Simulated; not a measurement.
# Angle-resolved view of monolayer CrClO

How far below the vacuum do the levels of monolayer CrClO lie, and where along the normal do they sit?

Calculated with an electronic-structure code; DFT, LDA+U, plane-wave PAW, default files, scalar-relativistic, in the first sound run; inputs show where later runs differ.

Most raw output is cut from this account.

### 1. Set-up

It takes space group Pmmn (No. 59, orthorhombic). Conventional cell: a = 3.190 Å, b = 3.867 Å, c = 7.952 Å, α = 90.00°, β = 90.00°, γ = 90.00°. Cr has 4 O at 1.98 to 2.03 Å and 2 Cl at 2.32 Å nearest. Nearest to Cl lie 2 Cr at 2.32 Å. Nearest to O lie 4 Cr at 1.98 to 2.03 Å. Farther neighbours and most contacts between anions are not listed.

### 2. The crystal that the slab is cut from

The crystal itself, as given and without relaxation, is the reference for what the surface changes.

input.yaml

```yaml
crystal:
  lattice:
    - [3.19007562, 0.0, 0.0]
    - [0.0, 3.86656054, 0.0]
    - [0.0, 0.0, 7.95246044]
  atoms:
    - { symbol: Cr, position: [0.5, 0.5, 0.89395968], spin: 3.0 }
    - { symbol: Cr, position: [0.0, 0.0, 0.10604032], spin: 3.0 }
    - { symbol: Cl, position: [0.5, 0.0, 0.31857806] }
    - { symbol: Cl, position: [0.0, 0.5, 0.68142194] }
    - { symbol: O, position: [0.0, 0.5, 0.0521821] }
    - { symbol: O, position: [0.5, 0.0, 0.9478179] }
magnetization:
  spin_polarized: true
kpoints:
  mp_grid: { grid: [8, 8, 4] }
scf:
  occupations: { method: fermi_dirac, width: 0.02 }
  n_extra_bands: 12
hamiltonian:
  xc: lda
  pseudopotentials: { kind: paw }
  hubbard: [{ species: Cr, l: d, u_eff: 3.7 }]
output:
  forces: true
  stress: true
  efg: { contact_densities: true }
  dos:
    projected: true
    de: 0.05
    e_range: [-30, 12]
    nscf_kmesh: { grid: [12, 10, 6] }
```

Started as:

```sh
$ dft run input.yaml --threads 4 --pin off --max-ram 12288MiB --backend cpu --events-out ev --progress --plain --runs-dir out
```

Run time: 21 s. Hardware: 4 threads of Intel Xeon Platinum 8488C (Sapphire Rapids), shared host; peak memory 1.1 GiB.

This step gave:

```yaml
free_energy: -9844.2440 eV
fermi_energy: 6.464 eV
magnetization: 6 μB
absolute_magnetization: 6.540 μB
site_moments: 2.496, 2.496, -0.03470, -0.03470, -0.06321, -0.06321 μB
symmetry_operations: 8
pressure: -3.824 GPa
gap_on_the_k_mesh: 1.426 eV
zero_of_energy: valence-band maximum
share_of_occupied_states_in_no_projected_shell: 0.0073 of the occupied states in the window
```

The DOS has structure finer than the step of the table below, so its rows give means over 1 eV, whole bins alone (the curve runs from -20.2 to 8.77 eV). Peaks (eV: height): total -2.6: 9.20, -1.9: 8.40, -1.6: 9.04, 3.8: 8.94; Cl 3p -3.0: 3.86, -2.6: 4.32, -1.9: 4.56, -1.6: 4.84; O 2p -5.7: 2.67, -4.9: 3.01, -4.1: 2.43, -2.5: 2.35; Cr 3d 3.3: 5.27, 3.8: 8.01, 4.0: 7.37, 4.4: 4.49; Cr 4s -18.5: 0.336, -14.4: 0.420, -5.7: 0.153, 8.0: 0.838.

* holds the states left over by the projection beside any projected weight of its own. DOS against E, zero at the valence-band maximum; means over each step; 7 of 8 lines; values in states/eV/cell:

```csv
E (eV),total,Cl 3p,O 2p,Cr 3d,Cr 4s,Cr 4p*,Cl 3s
-19,0.281,6.3e-4,0.00170,0.00593,0.0729,0.00162,5.0e-4
-18,2.79,0.00450,0.0164,0.169,0.231,0.0222,0.00367
-17,0.933,6.2e-4,0.00241,0.101,0.00437,0.00450,2.1e-4
-16,0,0,0,0,0,0,0
-15,0.806,0.00361,0.00245,0.0158,0.0617,0.00162,0.710
-14,3.19,0.0218,0.00627,0.115,0.101,0.00602,2.92
-13,0,0,0,0,0,0,0
-12,0,0,0,0,0,0,0
-11,0,0,0,0,0,0,0
-10,0,0,0,0,0,0,0
-9,0,0,0,0,0,0,0
-8,0,0,0,0,0,0,0
-7,0.940,0.0292,0.517,0.344,0.0314,0.0101,0.00524
-6,2.34,0.146,1.33,0.749,0.0644,0.0272,0.0114
-5,4.37,0.863,2.13,1.19,0.0810,0.0533,0.0225
-4,4.94,1.62,1.99,1.16,0.0681,0.0512,0.0271
-3,6.85,3.12,1.76,1.77,0.0688,0.0741,0.0510
-2,6.51,3.40,1.27,1.70,0.0389,0.0700,0.0175
-1,3.84,1.44,0.859,1.43,0.0289,0.0643,0.00273
0,0.209,0.0894,0.0408,0.0735,0.00111,0.00320,3.6e-5
1,0.0446,0.00439,9.9e-4,0.0324,2.3e-4,0.00161,2.6e-4
2,2.50,0.358,0.371,1.57,0.00525,0.0740,0.0255
3,3.58,0.206,0.503,2.74,0.0144,0.0769,0.0167
4,5.90,0.273,0.287,5.05,0.0403,0.128,0.0260
5,1.97,0.0954,0.343,1.42,0.0106,0.0638,0.0155
6,0.166,0.00805,0.00437,0.00204,0.0905,0.0234,0.0121
7,0.654,0.0254,0.0249,0.00888,0.294,0.225,0.0266
8,2.88,0.0542,0.0728,0.0422,0.686,1.93,0.0325
```

The spectra weight each projected shell by its atomic cross section (Dirac–Hartree–Slater) and angular factor, for unpolarised light with the analyser at 54.7° from the beam. Broadening, on top of any smearing of the DOS itself: a Gaussian of 0.6 eV and a Lorentzian of 0.1 eV plus 0.03 times the binding energy (full widths), Fermi edge at 300 K. Curves are cut 10 eV under the photon energy, above any shell that the free atom's threshold puts out of reach, or at the lower edge of the window: 11.2 eV at 21.2 eV, 20.3 eV at 100 eV, 20.3 eV at 600 eV, 20.3 eV at 1486.7 eV and 20.3 eV at 5414.7 eV. Dipole terms alone, which is rough above 3 keV; no background, satellites or final-state effects.

Share of each shell in the spectrum's area (%), by photon energy:

```
shell  21.2 eV  100 eV  600 eV  1486.7 eV  5414.7 eV
Cr 4s      0.0     0.1     0.6        1.2        2.7
Cr 3d     21.9    44.5    22.8       10.6        2.1
Cl 3s      0.0     4.7    17.7       32.6       56.3
Cl 3p     40.5    15.2    30.9       28.5       15.7
 O 2s      0.0     8.6    19.1       22.6       22.0
 O 2p     37.5    26.8     8.8        4.3        1.2
```

Cross sections used, in Mb an electron:

```csv
shell,21.2 eV,100 eV,600 eV,1486.7 eV,5414.7 eV
Cr 4s,0.055,0.018,0.0011,2.0e-4,1.2e-5
Cr 3d,1.9,0.53,0.0042,1.7e-4,9.3e-7
Cl 3s,-,0.13,0.0077,0.0012,5.8e-5
Cl 3p,2.7,0.15,0.0047,3.8e-4,5.6e-6
O 2s,-,0.26,0.0091,9.4e-4,2.4e-5
O 2p,2.7,0.29,0.0014,6.3e-5,4.6e-7
```

At this lattice the functional leaves a pressure of -3.8 GPa, which narrows the bands against the functional's own equilibrium.

### 3. Relaxation

System of this step: CrClO. The cell holds 6 atoms: 2 Cl, 2 Cr and 2 O. Cell: a = 3.190 Å, b = 3.867 Å, c = 20.067 Å, α = 90.0°, β = 90.0°, γ = 90.0°. It derives from CrClO. How the cell was made: sheets cut from a layered crystal; 1 sheet. Regions: L1, 1 atom (1 Cl); L2, 2 atoms (1 O and 1 Cr); L3, 2 atoms (1 Cr and 1 O); rest, 1 atom (1 Cl). Vacuum lies along c.

The cut or typed positions aren't at rest, and spectra shift with geometry, so the relaxation comes first. A dispersion term is on. Its parameters are those fitted for PBE, a rough choice beside LDA, which binds strongly by itself.

input.yaml

```yaml
crystal:
  lattice:
    - [3.19007562, 0.0, 0.0]
    - [0.0, 3.86656054, 0.0]
    - [0.0, 0.0, 20.0669588384]
  atoms:
    - { symbol: Cl, position: [0.5, 0.0, 0.626251289] }
    - { symbol: Cr, position: [0.0, 0.0, 0.542023381], spin: 3.0 }
    - { symbol: O, position: [0.0, 0.5, 0.52067957] }
    - { symbol: O, position: [0.5, 0.0, 0.47932043] }
    - { symbol: Cr, position: [0.5, 0.5, 0.457976619], spin: 3.0 }
    - { symbol: Cl, position: [0.0, 0.5, 0.373748711] }
magnetization:
  spin_polarized: true
kpoints:
  mp_grid: { grid: [8, 6, 1] }
scf:
  occupations: { method: fermi_dirac, width: 0.02 }
  n_extra_bands: 8
hamiltonian:
  xc: lda
  pseudopotentials: { kind: paw }
  dispersion: d3bj
  hubbard: [{ species: Cr, l: d, u_eff: 3.7 }]
output:
  forces: true
  write_potential: true
  volumetric_format: []
relax:
  f_tol: 0.03
  max_steps: 45
  cell: { fix: [c, alpha, beta] }
```

Wall time 38 s (4 threads); peak memory 0.95 GiB; 2.3 min of CPU time.

The steps of the relaxation:

```csv
step,energy less that of the first step (eV),largest force component (eV/Å),pressure (GPa),volume (Å³)
1,0.0000,0.3934,-2.06,247.52
2,-0.0679,0.1301,-0.80,242.32
3,-0.0823,0.0155,0.07,238.97
4,-0.0822,0.0011,0.01,239.16
5*,-0.0752,0.0009,-0.04,239.16
6,-0.0756,0.0016,0.00,238.84
7*,-0.0753,0.0016,0.00,238.84
7*,-0.0753,0.0016,0.00,238.84
```

Relaxation steps marked * repeat the geometry before them on a plane-wave basis chosen anew for their cell, so energy and pressure can jump there.

Forces are held to the 8 operations that the run works with; a distortion that breaks them can't arise in this run.

```
cell as run  before  after  change
      a (Å)   3.190  3.131  -1.8 %
      b (Å)   3.867  3.801  -1.7 %
```

The atoms that moved most (Å, along periodic axes as changes of fractional coordinates times the final cell, across vacuum about the mean position):

```csv
atom,dx,dy,dz,length
Cl1,0.000,0.000,-0.023,0.023
Cl6,0.000,0.000,0.023,0.023
Cr2,0.000,0.000,-0.008,0.008
Cr5,0.000,0.000,0.008,0.008
```

The relaxed structure:

```xyz
6
Lattice="3.1314 0.0000 0.0000 0.0000 3.8009 0.0000 0.0000 0.0000 20.0670" Properties=species:S:1:pos:R:3
Cl    1.5657    0.0000   12.5441
Cr    0.0000    0.0000   10.8691
O     0.0000    1.9004   10.4447
O     1.5657    0.0000    9.6222
Cr    1.5657    1.9004    9.1979
Cl    0.0000    1.9004    7.5229
```

Numbers from this step:

```
free energy                                                         : -9845.2228 eV
Fermi energy                                                        : -0.7972 eV
magnetization                                                       : 6.000 μB
absolute magnetization                                              : 6.426 μB
site moments                                                        : -0.02245, 2.443, -0.04229, -0.04229, 2.443, -0.02245 μB
pressure                                                            : -0.004222 GPa
gap on the k-mesh                                                   : 1.611 eV
ionisation potential, upper face                                    : 6.772 eV
upper vacuum level less the lowest empty level (Kohn–Sham affinity) : 5.161 eV
ionisation potential, lower face                                    : 6.772 eV
```

The relaxation ends with a largest force component of 0.0016 eV/Å.

### 4. Bands by layer

The main run: bands along the zone's path, the projected DOS and the planar potential.

input.yaml

```yaml
crystal:
  lattice:
    - [3.1314080217, 0.0, 0.0]
    - [0.0, 3.800888342, 0.0]
    - [0.0, 0.0, 20.0669588384]
  atoms:
    - { symbol: Cl, position: [0.5, 0.0, 0.6251099261] }
    - { symbol: Cr, position: [0.0, 0.0, 0.5416391608], spin: 3.0 }
    - { symbol: O, position: [0.0, 0.5, 0.5204936931] }
    - { symbol: O, position: [0.5, 0.0, 0.4795063069] }
    - { symbol: Cr, position: [0.5, 0.5, 0.4583608392], spin: 3.0 }
    - { symbol: Cl, position: [0.0, 0.5, 0.3748900739] }
magnetization:
  spin_polarized: true
kpoints:
  mp_grid: { grid: [8, 8, 1] }
scf:
  occupations: { method: fermi_dirac, width: 0.02 }
  n_extra_bands: 8
hamiltonian:
  xc: lda
  pseudopotentials: { kind: paw }
  hubbard: [{ species: Cr, l: d, u_eff: 3.7 }]
output:
  forces: true
  write_potential: true
  volumetric_format: []
  efg: { contact_densities: true }
  dos:
    projected: true
    de: 0.05
    e_range: [-30, 12]
    method: { smearing: { sigma: 0.12, scheme: gaussian } }
  eigenstates:
    kpoints:
      - [0.5, 0.0, 0.0]
      - [0.46428571, 0.0, 0.0]
      - [0.42857143, 0.0, 0.0]
      - [0.39285714, 0.0, 0.0]
      - [0.35714286, 0.0, 0.0]
      - [0.32142857, 0.0, 0.0]
      # [... 40 more points ...]
      - [0.5, 0.1, 0.0]
      - [0.5, 0.05, 0.0]
    e_range: [-8.0, 6.0]
    unfold:
      supercell_matrix: [[1, 0, 0], [0, 1, 0], [0, 0, 1]]
      layers:
        axis: 3
        edges: [0.175557, 0.437935, 0.562065, 0.563045, 0.824442]
```

Elapsed: 17 s, on 4 threads; peak memory 1 GiB; 59 s of CPU time.

This step gave:

| Property | Result |
| --- | --- |
| free energy | -9844.1875 eV |
| Fermi energy | -0.7971 eV |
| magnetization | 6 μB |
| absolute magnetization | 6.427 μB |
| site moments | -0.02249, 2.443, -0.04252, -0.04252, 2.443, -0.02249 μB |
| share of occupied states in no projected shell | 0.0072 of the occupied states in the window |
| upper vacuum level less the lowest empty level (Kohn–Sham affinity) | 5.184 eV |
| gap on the path | 1.588 eV |

A(k,E), total, spin up over k along the path and E. Zero: valence-band maximum.

Values in eV⁻¹, 12 rows by 16 columns, each cell a mean:
```
0.05 0.05 0.06 0.09 0.13 0.11 0.09 0.09 0.09 0.10 0.12 0.13 0.12 0.10 0.07 0.05
0.16 0.14 0.13 0.16 0.22 0.32 0.87 0.94 1.02 1.53 1.67 1.69 1.69 1.36 0.36 0.17
1.88 1.78 1.86 2.33 2.55 2.76 2.68 2.69 2.60 1.84 1.38 1.67 1.84 2.16 2.88 2.03
1.76 1.87 1.83 1.36 1.10 0.78 0.29 0.21 0.22 0.44 0.72 0.40 0.25 0.28 0.59 1.62
0.26 0.29 0.35 0.43 0.52 0.31 0.19 0.21 0.22 0.22 0.21 0.18 0.17 0.16 0.18 0.24
1.88 2.00 2.28 2.20 1.74 1.81 1.66 2.31 2.34 2.16 2.26 1.74 1.62 1.42 1.42 1.80
3.36 3.03 2.45 2.03 2.24 2.75 3.54 3.05 3.09 3.31 3.08 3.08 3.28 3.32 3.12 3.39
2.64 3.17 3.61 4.51 5.09 4.57 3.95 3.80 3.58 2.37 2.09 2.80 2.76 2.96 3.60 2.82
3.35 2.35 2.45 3.22 3.48 3.19 2.10 1.14 1.34 3.05 2.57 2.06 2.01 2.89 3.21 3.28
0.88 2.43 3.03 1.47 0.75 1.12 1.93 1.64 1.44 1.34 2.99 3.45 3.62 2.08 0.95 0.79
3.46 2.49 1.54 1.75 1.75 1.78 2.07 3.15 2.97 1.75 1.83 2.08 1.97 2.57 2.98 3.35
1.66 1.74 1.70 1.57 1.42 1.13 1.08 1.67 2.29 3.05 1.33 0.18 0.15 0.18 1.40 1.80
```
Columns: k along the path (Å⁻¹) from 0 to 3.66 (not evenly spaced); rows upwards: E (eV) from -6.90 to 5.02.

A(k,E), total, spin dn over k along the path and E. Zero: valence-band maximum.

Values in eV⁻¹, 12 rows by 16 columns, each cell a mean:
```
3.56 3.23 3.27 3.88 4.39 3.84 3.17 3.52 3.79 3.36 3.15 3.35 3.61 3.62 3.91 3.73
4.99 5.23 5.03 4.06 3.00 3.47 3.80 3.38 3.37 4.00 4.18 4.02 3.85 3.95 3.85 4.65
0.67 0.77 0.98 1.35 1.88 1.79 1.51 1.59 1.45 0.73 0.42 0.35 0.35 0.54 1.15 0.82
0.13 0.13 0.14 0.15 0.17 0.16 0.15 0.15 0.14 0.12 0.11 0.11 0.11 0.11 0.13 0.13
0.10 0.10 0.10 0.11 0.12 0.11 0.11 0.10 0.10 0.09 0.08 0.08 0.08 0.08 0.09 0.10
0.19 0.17 0.15 0.17 0.22 0.22 0.19 0.18 0.16 0.12 0.10 0.10 0.10 0.11 0.14 0.18
1.77 1.78 1.73 1.85 2.52 2.49 2.39 2.23 1.89 0.73 0.39 0.41 0.50 0.88 1.62 1.76
2.06 2.08 2.88 4.23 3.47 3.14 2.20 1.83 2.22 3.84 3.40 3.06 2.57 2.36 2.43 2.19
2.29 2.89 2.91 1.52 1.57 1.91 2.56 2.26 2.02 1.78 2.94 2.75 3.35 2.74 1.83 1.94
3.15 2.76 1.98 1.88 1.83 1.97 2.71 3.14 3.11 2.91 2.67 3.22 2.99 3.37 3.27 3.24
2.03 1.82 1.85 1.82 1.79 1.44 0.79 1.52 1.98 1.89 1.05 0.41 0.34 0.61 1.97 2.15
0.16 0.15 0.16 0.19 0.24 0.47 0.78 0.49 0.26 0.37 1.07 1.64 1.69 1.52 0.38 0.17
```
Columns: k along the path (Å⁻¹) from 0 to 3.66 (not evenly spaced); rows upwards: E (eV) from -6.90 to 5.02.

A(k,E), top over k along the path and E. Zero: valence-band maximum.

Values in eV⁻¹, 12 rows by 16 columns, each cell a mean:
```
0.41 0.35 0.33 0.43 0.52 0.45 0.35 0.33 0.33 0.29 0.27 0.30 0.34 0.36 0.43 0.43
0.44 0.51 0.54 0.45 0.33 0.37 0.43 0.42 0.43 0.54 0.55 0.51 0.47 0.45 0.35 0.40
0.32 0.28 0.27 0.38 0.50 0.53 0.52 0.52 0.48 0.31 0.22 0.26 0.29 0.33 0.43 0.34
0.16 0.19 0.22 0.16 0.12 0.10 0.06 0.05 0.05 0.08 0.11 0.07 0.05 0.05 0.09 0.15
0.07 0.07 0.09 0.11 0.13 0.09 0.06 0.06 0.06 0.05 0.05 0.04 0.04 0.04 0.05 0.06
0.61 0.59 0.57 0.55 0.49 0.50 0.36 0.38 0.36 0.32 0.31 0.25 0.24 0.27 0.42 0.59
1.28 1.24 1.15 1.12 1.46 1.57 1.67 1.54 1.41 0.90 0.69 0.58 0.56 0.77 1.17 1.28
0.86 1.18 1.58 2.35 2.23 2.03 1.88 1.76 1.89 2.23 1.87 1.89 1.77 1.52 1.08 0.84
1.28 1.05 1.41 1.12 1.06 1.13 1.16 1.10 1.12 1.47 1.72 1.31 1.35 1.40 1.33 1.31
0.92 1.35 0.93 0.44 0.29 0.34 0.53 0.73 0.72 0.63 1.06 1.53 1.47 1.32 1.04 0.87
0.92 0.53 0.30 0.31 0.31 0.29 0.26 0.31 0.33 0.29 0.31 0.38 0.51 0.60 0.83 0.95
0.16 0.12 0.12 0.13 0.14 0.13 0.15 0.22 0.24 0.27 0.15 0.11 0.12 0.12 0.15 0.18
```
Columns: k along the path (Å⁻¹) from 0 to 3.66 (not evenly spaced); rows upwards: E (eV) from -6.90 to 5.02.

A(k,E), middle over k along the path and E. Zero: valence-band maximum.

Values in eV⁻¹, 12 rows by 16 columns, each cell a mean:
```
2.75 2.55 2.64 3.08 3.43 3.00 2.53 2.92 3.18 2.86 2.70 2.84 3.01 2.96 3.08 2.88
4.22 4.31 4.03 3.27 2.53 3.02 3.78 3.45 3.49 4.42 4.71 4.65 4.55 4.37 3.45 3.96
1.90 1.97 2.27 2.90 3.40 3.46 3.12 3.21 3.04 1.92 1.35 1.49 1.59 2.03 3.14 2.14
1.55 1.60 1.52 1.18 1.02 0.74 0.32 0.25 0.25 0.41 0.61 0.37 0.25 0.28 0.55 1.43
0.22 0.24 0.27 0.31 0.36 0.24 0.18 0.19 0.20 0.21 0.19 0.17 0.16 0.16 0.17 0.20
0.85 0.97 1.27 1.26 0.98 1.02 1.12 1.72 1.76 1.63 1.73 1.34 1.23 0.98 0.71 0.80
2.53 2.32 1.86 1.62 1.82 2.09 2.56 2.17 2.14 2.23 2.08 2.31 2.63 2.62 2.37 2.56
2.96 2.87 3.31 4.02 4.08 3.62 2.38 2.08 1.99 1.72 1.74 2.06 1.78 2.27 3.82 3.31
3.06 3.13 2.52 2.46 2.89 2.81 2.32 1.18 1.11 1.87 2.04 2.17 2.65 2.81 2.35 2.58
2.18 2.47 3.12 2.46 1.99 2.40 3.56 3.30 3.08 2.97 3.52 3.58 3.64 2.80 2.13 2.28
3.65 3.23 2.76 2.92 2.90 2.62 2.34 4.04 4.27 3.03 2.25 1.72 1.28 1.98 3.27 3.59
1.49 1.64 1.62 1.49 1.37 1.32 1.55 1.72 2.06 2.87 2.09 1.60 1.60 1.45 1.48 1.60
```
Columns: k along the path (Å⁻¹) from 0 to 3.66 (not evenly spaced); rows upwards: E (eV) from -6.90 to 5.02.

Peaks of A(k,E) at the labelled points: for each region the eleven nearest the zero at most, each over 6 % of that point's highest, and the highest may be left out; weight and spread sum the levels within three half widths or 0.3 eV, so near peaks share levels. Peaks of the spectral function, the first 40 of 132 rows:

```
point  weight on  E (eV)  A (1/eV)  weight near the peak  rms spread of levels (eV)
    X      total   -4.26     5.253                     2                          0
    X      total   -3.52     5.747                     2                          0
    X      total   -2.94     13.95                     8                      0.078
    X      total   -1.78     5.956                     6                      0.176
    X      total   -1.42     9.226                     6                      0.176
    X      total   -0.62      4.76                     2                          0
    X      total     1.8     4.609                     2                          0
    X      total     2.5     4.802                     2                          0
    X      total    3.22      5.18                     2                          0
    X      total    3.86     7.382                     6                      0.211
    X      total    4.24     6.054                     6                      0.288
    X        top    -4.8     2.153                 1.524                      0.158
    X        top   -3.52     1.715                 0.673                          0
    X        top      -3     2.799                 1.492                      0.076
    X        top   -1.44     2.775                 1.477                      0.127
    X        top   -0.62     1.444                 0.623                          0
    X        top     1.8     0.354                 0.141                          0
    X        top     2.5     0.669                 0.291                          0
    X        top    3.22     0.461                 0.175                          0
    X        top     3.9     0.685                 0.526                      0.195
    X        top    4.24     0.664                 0.704                      0.291
    X        top     4.6     0.644                 0.477                      0.185
    X     middle   -4.24     4.559                 1.948                          0
    X     middle   -3.52     2.283                  0.64                          0
    X     middle   -2.88     8.946                 4.978                      0.074
    X     middle   -1.78     3.982                 3.009                      0.197
    X     middle    -1.4     3.699                 3.009                      0.197
    X     middle   -0.62     1.862                  0.75                          0
    X     middle     1.8     3.866                 1.702                          0
    X     middle     2.5     3.419                   1.4                          0
    X     middle    3.22     4.215                 1.634                          0
    X     middle    3.78     6.136                 3.358                      0.087
    X     middle    4.24     4.663                 4.527                      0.287
    Γ      total   -3.82     3.477                     2                      0.153
    Γ      total    -3.5     4.288                     5                      0.274
    Γ      total   -3.12     9.066                     7                      0.242
    Γ      total   -2.26     11.11                     8                      0.175
    Γ      total   -1.34       7.1                     4                      0.199
    Γ      total   -0.48     2.788                     1                          0
    Γ      total       0     2.611                     1                          0
```

(Part 1 of 3 ends here.)

[Logs are printed without paths, hosts, clocks, repeated set-up lines and the standing remarks that a program may print on its own settings, such as how far it seeks lower states.]

[Hosts, paths, dates, database ids (printed as entryN), source tags and the programs' standing remarks are cut or masked in the printed files.]

[Maps of the electrostatic potential energy from the program leave out the sawtooth potential of an applied field or a dipole correction, so their vacuum need not be flat; work functions include it.]
